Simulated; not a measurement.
# The gap of SnO2 (Cassiterite): a ladder of methods and an error budget, part 2 of 2

Aim: a best estimate of the quasiparticle gap of SnO2 (Cassiterite), with each correction and its cost laid out.

Density functionals, hybrids, G0W0, plane waves, PAW. Known limits of the many-body steps: not at the basis limit; no spin-orbit coupling.

So far. Step 4 (HSE06): The gap stands +1.76 eV against PBE. Step 5 (G0W0, 4×4×6 mesh, 213 empty bands, screening to 120 eV …): The gap on the mesh goes from 1.29 eV to 2.82 eV, a correction of +1.54 eV. Between the two edge states, bare exchange in place of the xc potential would open the gap by 10.16 eV, and correlation takes back 8.62 eV.

In doubt: masses and optical values from hybrid runs of this build are listed as unsure (step 8), which bears on the screening that GW takes from such a start.

## Step 6: G0W0, 4×4×6 mesh, 459 empty bands, screening to 200 eV, hard PAW files

Level of this step: G0W0 on PBE, plane waves, PAW.

Another rung: the empty bands reach about as high as the screening cutoff, so the two stay in balance.

Input file input.yaml:

```yaml
crystal:
  lattice:
    - [4.738, 0.0, 0.0]
    - [0.0, 4.738, 0.0]
    - [0.0, 0.0, 3.1865]
  atoms:
    - { symbol: Sn, position: [0.0, 0.0, 0.0] }
    - { symbol: Sn, position: [0.5, 0.5, 0.5] }
    - { symbol: O, position: [0.3071, 0.3071, 0.0] }
    - { symbol: O, position: [0.1929, 0.8071, 0.5] }
    - { symbol: O, position: [0.6929, 0.6929, 0.0] }
    - { symbol: O, position: [0.8071, 0.1929, 0.5] }
kpoints:
  mp_grid: { grid: [4, 4, 6] }
hamiltonian:
  xc: pbe
  pseudopotentials: { kind: paw, source: dft }
scf:
  occupations: { method: fixed }
gw:
  n_empty_bands: 459
  ecut_chi: 200
  qp_bands: [v2, c2]
  qp_kpoints: band_edges
  screening: { model: contour_deformation }
```

Command:

```
$ dft run input.yaml --threads 3 --pin off --max-ram 64512MiB --backend cuda --events-out ev --progress --plain --runs-dir out --devices 1 --max-vram 24GiB  # rebuilt from the run's record
```

Numbers of over 12 decimals in the logs are rounded to 6 here.

Output:

```text
GPUs: using 1 of 1 available (devices: 1).
[...]
GPU FFT provider: cuFFT
GPU libraries: cuBLAS 13.8.2, cuFFT 12.4.0, cuSOLVER 12.3.4
Crystal: 6 atoms, lattice volume = 71.533 Å³
Basis set: ecut = 930 eV, 4587 PW (Γ)
Bands: 41, of which v1, the nominal top of the filled ones, is band 34 counted from 1 (33 counted from 0)
Symmetry: 16 space group operations
[...]
k-points: 24 of 96
[...]
GPU buffer pool allocated for 104976 grid points (all kernels)
[...]
SCF iter   1: F=—  HF=-21720.950653 eV  |F-HF|=—  |Δ(HF+E_count)|=         —  Δρ=8.52e-2  dr2=3.45e0  ethr=3.10e-3  ⟨swp⟩=4.3  Hψ=3366  notcnv=0  defer=120
[...]
SCF iter   8: F=-21719.985827 eV  HF=-21719.985827 eV  |F-HF|=1.75e-8  |Δ(HF+E_count)|=   3.89e-7  Δρ=4.19e-6  dr2=1.32e-8  ethr=1.47e-10  ⟨swp⟩=10.0  Hψ=3934  notcnv=0
SCF 1 converged in 8 iterations: F = -21719.985827 eV  dr2 = 1.32e-8
[...]
G₀W₀ screening: q 1/24
[... further progress lines ...]
SCF converged after 8 iterations
Free energy (F): -21719.985827 eV
[...]
Internal energy: -21719.985827 eV  (E = F + TS)
E sigma→0 (E₀):  -21719.985827 eV
Fermi energy:    11.134553 eV
[...]
--- Band table (eV; the first three rows and the last of 24) ---
[... rows of the band table ...]
[...]
0    33     10.3590   -26.4480     4.6626   -20.7667  0.7492     9.3190     9.3402  root
     0    34     11.1346   -27.1856     4.9801   -21.1404  0.7500    10.0463    10.0694  root
     0    35     12.4213   -14.4725    -3.5214   -18.5888  0.8220    13.0192    13.0162  root
     0    36     17.3009   -12.1255    -4.8222   -17.8243  0.8030    18.1904    18.1775  root
     1    33     10.3801   -26.6265     4.6664   -20.9363  0.7498     9.3347     9.3562  root
     1    34     10.9048   -26.8714     5.0180   -20.7577  0.7488     9.7833     9.8091  root
     1    35     13.9118   -15.6542    -3.4553   -19.8201  0.8064    14.6274    14.6224  root
     1    36     17.8033   -13.1252    -5.0208   -19.1581  0.7897    18.8352    18.8153  root
     3    33      9.8766   -26.2844     5.1888   -19.9209  0.7417     8.6654     8.7019  root
     3    34      9.8766   -26.2844     5.1888   -19.9209  0.7417     8.6654     8.7019  root
     3    35     17.3752   -14.7396    -4.9078   -20.7639  0.7854    18.5152    18.4917  root
     3    36     17.3752   -14.7396    -4.9078   -20.7639  0.7854    18.5152    18.4917  root
     4    33     10.3975   -26.5370     4.6887   -20.8217  0.7494     9.3491     9.3708  root
     4    34     10.8478   -26.7094     4.9364   -20.6863  0.7495     9.7359     9.7610  root
     4    35     13.7112   -15.6291    -3.3215   -19.6033  0.8080    14.3680    14.3639  root
     4    36     16.8442   -12.9739    -4.5745   -18.4176  0.7997    17.7258    17.7133  root
     5    33     10.3508   -26.5879     4.7137   -20.8340  0.7493     9.2879     9.3105  root
     5    34     10.7692   -26.7681     4.9682   -20.7081  0.7486     9.6518     9.6774  root
     5    35     14.6459   -15.4850    -3.7102   -19.9821  0.8028    15.4400    15.4328  root
     5    36     17.4303   -13.8532    -4.8442   -19.7047  0.7877    18.4570    18.4377  root
     8    33     10.5004   -26.5684     4.7805   -20.7285  0.7495     9.4171     9.4410  root
     8    34     10.5004   -26.5684     4.7805   -20.7285  0.7495     9.4171     9.4410  root
     8    35     15.5894   -14.8695    -4.0430   -19.7548  0.7984    16.4424    16.4316  root
     8    36     15.5894   -14.8695    -4.0430   -19.7548  0.7984    16.4424    16.4316  root
[...]
17    33     10.4360   -26.6812     4.8474   -20.7573  0.7486     9.3343     9.3594  root
    17    34     10.4360   -26.6812     4.8474   -20.7573  0.7486     9.3343     9.3594  root
    17    35     16.2117   -14.7811    -4.3963   -20.1242  0.7950    17.1725    17.1585  root
    17    36     16.2117   -14.7811    -4.3963   -20.1242  0.7950    17.1725    17.1585  root
    23    33     10.3000   -26.6274     5.1802   -20.3023  0.7439     9.1237     9.1551  root
    23    34     10.3000   -26.6274     5.1802   -20.3023  0.7439     9.1237     9.1551  root
    23    35     16.0731   -13.3208    -4.4617   -18.6828  0.8100    16.9841    16.9734  root
    23    36     16.0731   -13.3208    -4.4617   -18.6828  0.8100    16.9841    16.9734  root
```

Wall time 1.7 min (1 × NVIDIA H100 80GB HBM3 (shared by 3 runs) with 3 threads of AMD EPYC 7R13 (Zen 3), shared host); peak memory 3 GiB.

Numbers from this step:

```
bands summed                                 : 493
RPA ε∞ on this mesh (eigenvalues)            : 4.310, 4.310, 4.529
plane waves in the screening matrix          : 471
q-points in the mesh                         : 96
G0W0 gap on the mesh                         : 2.947 eV
k of the valence top                         : 0, 0, 0
k of the conduction bottom                   : 0, 0, 0
starting gap on the mesh                     : 1.287 eV
Z at the valence top                         : 0.7500
Z at the conduction bottom                   : 0.8220
least direct G0W0 gap on the computed points : 2.947 eV
```

Against the run with 4×4×6 mesh, 213 empty bands, screening to 120 eV, hard PAW files, the gap moves by +0.12 eV.

Limits: finite bands, cutoff and mesh; no spin-orbit coupling. v1 is the top filled band, c1 the lowest empty one. Levels before and after the correction, in eV, zero at the valence-band top of each column:

|  | conduction bottom | valence top |
| --- | --- | --- |
| Kohn-Sham | 1.29 | 0.00 |
| G0W0 | 2.95 | 0.00 |

|  | level | occupation | energy (eV) |
| --- | --- | --- | --- |
| Kohn-Sham | Γ v2 | 2 | -0.776 |
| Kohn-Sham | Γ v1 | 2 | 0.000 |
| Kohn-Sham | Γ c1 | 0 | 1.287 |
| Kohn-Sham | Γ c2 | 0 | 6.166 |
| G0W0 | Γ v2 | 2 | -0.729 |
| G0W0 | Γ v1 | 2 | 0.000 |
| G0W0 | Γ c1 | 0 | 2.947 |
| G0W0 | Γ c2 | 0 | 8.108 |

How the two edges are built up, in eV (the quasiparticle level is the starting level plus Σx plus Σc less Vxc):

| run | edge | start | Σx | Σc | Vxc | Z | QP |
| --- | --- | --- | --- | --- | --- | --- | --- |
| 247 bands | valence top | 11.13 | -27.19 | 5.27 | -21.14 | 0.75 | 10.36 |
| 247 bands | conduction bottom | 12.42 | -14.47 | -3.35 | -18.59 | 0.83 | 13.19 |
| 493 bands | valence top | 11.13 | -27.19 | 4.98 | -21.14 | 0.75 | 10.07 |
| 493 bands | conduction bottom | 12.42 | -14.47 | -3.52 | -18.59 | 0.82 | 13.02 |

## Step 7: G0W0@PBE, 6×6×10 mesh, 213 empty bands, screening to 120 eV, hard PAW files

Only the mesh changes. It samples the long-range screening, which converges on its own terms. Bands and cutoff differ from the step before, so it is read against an earlier run that matches them.

input.yaml: that of step 6 with these lines changed.

```diff
@@ -13,3 +13,3 @@
 kpoints:
-  mp_grid: { grid: [4, 4, 6] }
+  mp_grid: { grid: [6, 6, 10] }
 hamiltonian:
@@ -20,4 +20,4 @@
 gw:
-  n_empty_bands: 459
-  ecut_chi: 200
+  n_empty_bands: 213
+  ecut_chi: 120
   qp_bands: [v2, c2]
```

Output:

```text
GPUs: using 1 of 1 available (devices: 1).
[...]
GPU FFT provider: cuFFT
GPU libraries: cuBLAS 13.8.2, cuFFT 12.4.0, cuSOLVER 12.3.4
Crystal: 6 atoms, lattice volume = 71.533 Å³
Basis set: ecut = 930 eV, 4587 PW (Γ)
Bands: 41, of which v1, the nominal top of the filled ones, is band 34 counted from 1 (33 counted from 0)
Symmetry: 16 space group operations
[...]
k-points: 60 of 360
[...]
1    36     17.5154   -12.5337    -4.6457   -18.3574  0.8014    18.7166    18.6935  root
[...]
59    33     10.2996   -26.6214     5.4345   -20.3024  0.7480     9.4004     9.4151  root
    59    34     10.2996   -26.6214     5.4345   -20.3024  0.7480     9.4004     9.4151  root
    59    35     16.0730   -13.3353    -4.2095   -18.6829  0.8145    17.2259    17.2111  root
    59    36     16.0730   -13.3353    -4.2095   -18.6829  0.8145    17.2259    17.2111  root
[key lines of the parts left out:]
SCF converged after 8 iterations
Free energy (F): -21719.986961 eV
Fermi energy:    11.134038 eV
```

Wall time 3 min (1 × NVIDIA H100 80GB HBM3 (shared by 3 runs) with 3 threads); peak memory 3 GiB.

Numbers from this step:

* bands summed: 247
* RPA ε∞ on this mesh (eigenvalues): 4.203, 4.203, 4.513
* plane waves in the screening matrix: 205
* G0W0 gap on the mesh: 2.825 eV
* k of the valence top: 0, 0, 0
* k of the conduction bottom: 0, 0, 0
* starting gap on the mesh: 1.287 eV
* least direct G0W0 gap on the computed points: 2.825 eV

Against the run with 4×4×6 mesh, 213 empty bands, screening to 120 eV, hard PAW files, the gap moves by +0.0002 eV.

## Step 8: G0W0@HSE06, 4×4×6 mesh, 459 empty bands, screening to 200 eV, hard PAW files

One-shot GW remembers its start. Another functional's orbitals and levels show by how much. Bands and cutoff differ from the step before, so it is read against an earlier run that matches them.

This step: G0W0 on HSE06, plane waves, PAW.

input.yaml: that of step 7 with these lines changed.

```diff
@@ -13,5 +13,5 @@
 kpoints:
-  mp_grid: { grid: [6, 6, 10] }
+  mp_grid: { grid: [4, 4, 6] }
 hamiltonian:
-  xc: pbe
+  xc: hse06
   pseudopotentials: { kind: paw, source: dft }
@@ -20,4 +20,4 @@
 gw:
-  n_empty_bands: 213
-  ecut_chi: 120
+  n_empty_bands: 459
+  ecut_chi: 200
   qp_bands: [v2, c2]
```

Output:

```text
GPUs: using 1 of 1 available (devices: 1).
[...]
GPU FFT provider: cuFFT
GPU libraries: cuBLAS 13.8.2, cuFFT 12.4.0, cuSOLVER 12.3.4
Crystal: 6 atoms, lattice volume = 71.533 Å³
Basis set: ecut = 930 eV, 4587 PW (Γ)
Bands: 41, of which v1, the nominal top of the filled ones, is band 34 counted from 1 (33 counted from 0)
Symmetry: 16 space group operations
[...]
k-points: 24 of 96
[...]
1    35     14.3434   -14.6890    -3.5659   -18.8601  0.8413    14.9503    14.9486  root
     1    36     18.5945   -12.3496    -4.6661   -17.6559  0.8299    19.2381    19.2348  root
[...]
23    33      8.8859   -26.6323     4.5307   -21.7362  0.7852     8.5192     8.5206  root
    23    34      8.8859   -26.6323     4.5307   -21.7362  0.7852     8.5192     8.5206  root
    23    35     16.7121   -12.6619    -4.2929   -17.5878  0.8438    17.3474    17.3450  root
    23    36     16.7121   -12.6619    -4.2929   -17.5878  0.8438    17.3474    17.3450  root
[key lines of the parts left out:]
Free energy (F): -21727.608460 eV
Fermi energy:    9.792893 eV
```

It took 2.5 min on 1 × NVIDIA H100 80GB HBM3 (shared by 3 runs) with 3 threads; peak memory 3.8 GiB.

Numbers from this step:

```yaml
bands_summed: 493
rpa_eps_infinity_on_this_mesh_eigenvalues: 3.315, 3.315, 3.615
plane_waves_in_the_screening_matrix: 471
g0w0_gap_on_the_mesh: 3.865 eV
k_of_the_valence_top: 0, 0, 0
k_of_the_conduction_bottom: 0, 0, 0
starting_gap_on_the_mesh: 3.053 eV
least_direct_g0w0_gap_on_the_computed_points: 3.865 eV
```

Against the run with 4×4×6 mesh, 459 empty bands, screening to 200 eV, hard PAW files on PBE, the gap moves by +0.92 eV, while the start moved by +1.77 eV.

## Step 9: The ladder

Times are wall times on 1 × NVIDIA H100 80GB HBM3 (shared by 3 runs) with 3 threads of AMD EPYC 7R13 (Zen 3), shared host, good to a factor of about two. G0W0 rows are gaps on the mesh, lowered by the amount that the mesh misses the start's edges, a rough step that assumes the same correction there.

| level | gap (eV) | least direct gap (eV) | time |
| --- | --- | --- | --- |
| PBE | 1.28 | 1.28 | 4.2 s |
| PBE+SOC | 1.29 | 1.29 | 6.2 s |
| HSE06 | 3.04 | 3.04 | 20 s |
| G0W0@PBE (213 empty bands, hard PAW) | 2.82 | - | 50 s |
| G0W0@PBE (459 empty bands, hard PAW) | 2.95 | - | 1.7 min |
| G0W0@PBE (213 empty bands, 6×6×10, hard PAW) | 2.82 | - | 3 min |
| G0W0@HSE06 (459 empty bands, hard PAW) | 3.86 | - | 2.5 min |

## Step 10: Adding up the best estimate

| term | eV | running total (eV) |
| --- | --- | --- |
| G0W0 on the mesh, top rung | 2.947 | 2.947 |
| to the limit, by a line in one over the bands through the two top rungs | +0.123 | 3.069 |
| shift on 6×6×10 less that on 4×4×6 | −0.0002 | 3.069 |
| spin-orbit change, from PBE | +0.006 | 3.075 |

Changes that are not added in, each against a run with equal bands and cutoff:

| change | eV |
| --- | --- |
| start HSE06 | +0.92 |

## Step 11: Outcome

```json
{
  "PBE gap": "1.28 eV, direct",
  "HSE06": "3.04 eV",
  "G0W0, top rung on the mesh": "2.95 eV",
  "best estimate, G0W0@PBE with spin-orbit change": "3.08 eV",
  "GW settings of the top rung": "4×4×6 mesh, 459 empty bands, screening to 200 eV, hard PAW files",
  "known limits": "one-shot GW, static lattice"
}
```

The best estimate for G0W0@PBE is 3.08 eV, direct on the mesh, against 1.29 eV at the start (both with spin-orbit coupling). The limit rests on the two highest rungs, unchecked by another pair. Of the changes left open the largest, +0.92 eV, comes from starting at HSE06. Among the functionals HSE06 comes nearest: −0.03 eV from the estimate without its spin-orbit term (3.07 eV). All runs took 8.5 min, 94 % of it in G0W0. Against experiment, by the best estimate: the gap of 3.08 eV lies −0.52 eV from the measured 3.6 eV (kind not stated, quoted 2022). The calculation has static nuclei and no excitons; a measured gap holds zero-point and thermal motion, which mostly lowers it. Against the values above the computed gap that would widen the miss. An edge that is forbidden or weak in absorption could explain it, and so could too strong a screening: the start's gap is only 1.29 eV, and one shot does not repair that. Since the estimate itself misses experiment by 0.52 eV, nearness to it is no verdict on a functional.

[Paths, hosts, dates, memory and timing lines, banners, echoed tables and standing remarks are left out of the program output.]

[Logs are printed without paths, hosts, clocks, repeated set-up lines and the standing remarks that a program may print on its own settings, such as how far it seeks lower states.]

[Runs of the session that timed out or met a known fault of the program may be left out.]

[Cells called generated may have been cut or substituted from an entry of the Crystallography Open Database or the Materials Project.]

[Hosts, paths, dates, database ids (printed as entryN), source tags and the programs' standing remarks are cut or masked in the printed files.]
